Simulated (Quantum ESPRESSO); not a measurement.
# TiB2 (P6/mmm): functionals and potentials for phonons, part 4 of 4

How much do the vibrations of TiB2 (P6/mmm) move from one level of theory to another?

Quantum ESPRESSO 7.5; DFT LDA, scalar-relativistic, plane waves, PseudoDojo norm-conserving pseudopotentials.

So far, frequency from linear response (cm⁻¹): step 11 (check by a frozen phonon, PBE, PseudoDojo NC) 887; step 12 (mode 4) 511.

### Step 16. Modes with the sum rule, PBEsol, PseudoDojo NC

Level of this step: DFT PBEsol, scalar-relativistic, plane waves, PseudoDojo norm-conserving pseudopotentials (Quantum ESPRESSO).

File dynmat.in:

```
 &input
    fildyn='g.dyn',
    asr='crystal',
    fileig='dynmat.eig',
 /
```

The run is started by

```console
$ dynmat.x -in dynmat.in > dynmat.out
```

Output:

```text
[banners, grids, parts of the stress and lines that vanish by symmetry left out]
[banner, memory and clock lines left out]
Program DYNMAT v.7.5

     Reading Dynamical Matrix from file g.dyn
     ...Force constants read
     ...epsilon and Z* not read (not found on file)
     Acoustic Sum Rule: || Z*(ASR) - Z*(orig)|| =    0.000000E+00
     Acoustic Sum Rule: ||dyn(ASR) - dyn(orig)||=    9.910494E-04
     A direction for q was not specified:TO-LO splitting will be absent

     Polarizability (A^3 units)
     multiply by 1.000000 for Clausius-Mossotti correction
         0.000000    0.000000    0.000000
         0.000000    0.000000    0.000000
         0.000000    0.000000    0.000000

     IR activities are in (D/A)^2/amu units

# mode   [cm-1]    [THz]      IR
    1     -0.00   -0.0000    0.0000
    2     -0.00   -0.0000    0.0000
[...]
8    909.95   27.2795    0.0000
    9    909.95   27.2795    0.0000

[end of the log left out, with the tail of the file of modes that dynmat.x writes under the same name]
```

The job ended after 0.47 s (1 thread of Arm Neoverse V2, shared host).

This step gave:

* lowest optical zone-centre mode: 526.5 cm⁻¹

Unit eigenvectors of the mass-weighted matrix after the sum rule; no LO-TO term. Modes at Γ, with each element's share of the kinetic energy:

| mode | frequency (cm⁻¹) | Ti % | B % |
| --- | --- | --- | --- |
| 1 | 0.0 | 69 | 31 |
| 2 | 0.0 | 69 | 31 |
| 3 | 0.0 | 69 | 31 |
| 4 | 526.5 | 31 | 69 |
| 5 | 526.5 | 31 | 69 |
| 6 | 529.4 | 31 | 69 |
| 7 | 559.7 | 0 | 100 |
| 8 | 910.0 | 0 | 100 |
| 9 | 910.0 | 0 | 100 |

With PBEsol and PseudoDojo NC the highest optical mode lies at 910 cm⁻¹, -1.2 % from the first level, in a cell 2.5 % larger.

### Step 17. Check by a frozen phonon, PBEsol, PseudoDojo NC

The atoms are moved along one mode, by 0.015 Å at most in any Cartesian component, and the restoring forces give its frequency without the response code: a check of the response kernel of this functional.

File frozen.in:

```
 &control
    calculation='scf',
    prefix='x',
    outdir='./tmp',
    pseudo_dir='./pseudo',
    tprnfor=.true.,
 /
 &system
    ibrav=0,
    nat=3,
    ntyp=2,
    ecutwfc=84.0,
    occupations='smearing',
    smearing='mv',
    degauss=0.02,
 /
 &electrons
    conv_thr=1.0d-11,
    mixing_beta=0.7,
    electron_maxstep=100,
 /
ATOMIC_SPECIES
 Ti     47.8670  Ti.upf
 B      10.8100  B.upf
CELL_PARAMETERS angstrom
     3.019138984    0.000000000    0.000000000
    -1.509569492    2.614651058    0.000000000
     0.000000000    0.000000000    3.186022398
ATOMIC_POSITIONS crystal
 Ti     0.000000000   0.000000000   0.000000000
 B      0.333686527   0.672403570   0.500000000
 B      0.666313473   0.327596430   0.500000000
K_POINTS automatic
 15 15 12 0 0 0
```

The run is started by

```console
$ OMP_NUM_THREADS=1 mpirun -n 8 pw.x -nk 8 -in frozen.in > frozen.out
```

Output:

```text
[banners, grids, parts of the stress and lines that vanish by symmetry left out]
[banner, memory and clock lines left out]
Program PWSCF v.7.5

[...]
kinetic-energy cutoff     =      84.0000  Ry
     charge density cutoff     =     336.0000  Ry
     scf convergence threshold =      1.0E-11
[...]
Exchange-correlation= PBESOL
                           (   1   4  10   8   0   0   0)
[...]
4 Sym. Ops., with inversion, found
[...]
number of k points=   791  Marzari-Vanderbilt smearing, width (Ry)=  0.0200
[...]
End of self-consistent calculation
[...]
the Fermi energy is    15.4326 ev
!    total energy              =    -130.59636832 Ry
[...]
convergence has been achieved in  14 iterations
[...]
atom    1 type  1   force =     0.00000000    0.00000000    0.00000000
     atom    2 type  2   force =     0.00891937   -0.01982780    0.00000000
     atom    3 type  2   force =    -0.00891937    0.01982780    0.00000000
     Total force =     0.030747     Total SCF correction =     0.000000

     XML data file, charge density, pseudopotentials, collected wavefunctions
```

Elapsed: 52 s, on 8 MPI ranks.

This step gave:

```
frequency from the forces      : 914.1 cm⁻¹
frequency from linear response : 910 cm⁻¹
```

The forces give 914.1 cm⁻¹ against 910.0 cm⁻¹ from linear response after the sum rule.

### Step 18. A frozen mode, PBEsol, PseudoDojo NC

The atoms are moved along one mode, by 0.015 Å at most in any Cartesian component, and the restoring forces give its frequency without the response code: a check of the response kernel of this functional.

Changes to frozen.in since step 17:

```diff
@@ -29,5 +29,5 @@
 ATOMIC_POSITIONS crystal
- Ti     0.000000000   0.000000000   0.000000000
- B      0.333686527   0.672403570   0.500000000
- B      0.666313473   0.327596430   0.500000000
+ Ti    -0.001144617  -0.002590815   0.000000000
+ B      0.335868359   0.672403570   0.500000000
+ B      0.669201692   0.339070237   0.500000000
 K_POINTS automatic
```

Output:

```text
[banners, grids, parts of the stress and lines that vanish by symmetry left out]
[banner, memory and clock lines left out]
Program PWSCF v.7.5

[...]
kinetic-energy cutoff     =      84.0000  Ry
     charge density cutoff     =     336.0000  Ry
     scf convergence threshold =      1.0E-11
[...]
Exchange-correlation= PBESOL
                           (   1   4  10   8   0   0   0)
[...]
2 Sym. Ops. (no inversion) found
[...]
number of k points=   791  Marzari-Vanderbilt smearing, width (Ry)=  0.0200
[...]
c_bands:  1 eigenvalues not converged
[...]
End of self-consistent calculation
[...]
the Fermi energy is    15.4365 ev
!    total energy              =    -130.59679028 Ry
[...]
convergence has been achieved in  13 iterations
[...]
atom    1 type  1   force =    -0.00086345    0.01286058    0.00000000
     atom    2 type  2   force =     0.00044471   -0.00633413    0.00000000
     atom    3 type  2   force =     0.00041875   -0.00652645    0.00000000
     Total force =     0.015787     Total SCF correction =     0.000000

     XML data file, charge density, pseudopotentials, collected wavefunctions
```

Run time: 47 s. Hardware: 8 MPI ranks; 6.3 min of CPU time.

Numbers from this step:

- frequency from the forces: 526.6 cm⁻¹
- frequency from linear response: 526.5 cm⁻¹

The forces give 526.6 cm⁻¹ against 526.5 cm⁻¹ from linear response after the sum rule.

### Step 19. The ladder

Crystal sum rule. Levels:

| functional | potentials | ecutwfc (Ry) | k mesh | volume (Å³/atom) | pressure (GPa) | gap (eV) | optical mode 1 (cm⁻¹) | optical mode 2 (cm⁻¹) | optical mode 3 (cm⁻¹) | optical mode 4 (cm⁻¹) | optical mode 5 (cm⁻¹) | optical mode 6 (cm⁻¹) | mean ε∞ | CPU time (s) |
| --- | --- | --- | --- | --- | --- | --- | --- | --- | --- | --- | --- | --- | --- | --- |
| LDA | PseudoDojo norm-conserving | 84 | 15x15x12 | 8.179 | -0.01 | 0 | 536.5 | 536.5 | 539.9 | 572.5 | 920.6 | 920.6 | – | 1654 |
| PBE | PseudoDojo norm-conserving | 84 | 15x15x12 | 8.554 | 0 | 0 | 511.1 | 511.1 | 513 | 553.1 | 887.4 | 887.4 | – | 1763 |
| PBEsol | PseudoDojo norm-conserving | 84 | 15x15x12 | 8.383 | 0 | 0 | 526.5 | 526.5 | 529.4 | 559.7 | 910 | 910 | – | 1631 |

### Step 20. Results

| Item | Value |
| --- | --- |
| space group after relaxation | P6/mmm |
| volume per atom | 8.18 Å³ |
| highest optical zone-centre mode (no LO-TO term) | 920.6 cm⁻¹ |
| lowest optical zone-centre mode | 536.5 cm⁻¹ |
| imaginary optical modes at the zone centre, first level (no q mesh in this session) | none |
| highest listed optical mode, LDA with PseudoDojo NC | 920.6 cm⁻¹ |
| highest listed optical mode, PBE with PseudoDojo NC | 887.4 cm⁻¹ |
| highest listed optical mode, PBEsol with PseudoDojo NC | 910.0 cm⁻¹ |

Counted from their means, the levels span 4.5 % in volume and 3.7 % in the highest listed mode. Levels with a larger cell give a softer mode. At the LDA level the optical modes of TiB2 (P6/mmm) at the zone centre run from 536 to 921 cm⁻¹. Of the 6 optical modes, 3 are infrared active alone, 1 is silent and 2 are Raman active alone; inversion symmetry keeps the two sets apart. These are harmonic frequencies at zero temperature: anharmonic shifts and linewidths and thermal expansion are left out. In a metal the frequencies hang on the k mesh and the smearing, most of all near Kohn anomalies.

[Host names and launcher messages were left out of these logs when they were recorded.]

[Logs are printed without paths, hosts, clocks, repeated set-up lines and the standing remarks that a program may print on its own settings, such as how far it seeks lower states.]

[Hosts, paths, dates, database ids (printed as entryN), source tags and the programs' standing remarks are cut or masked in the printed files.]
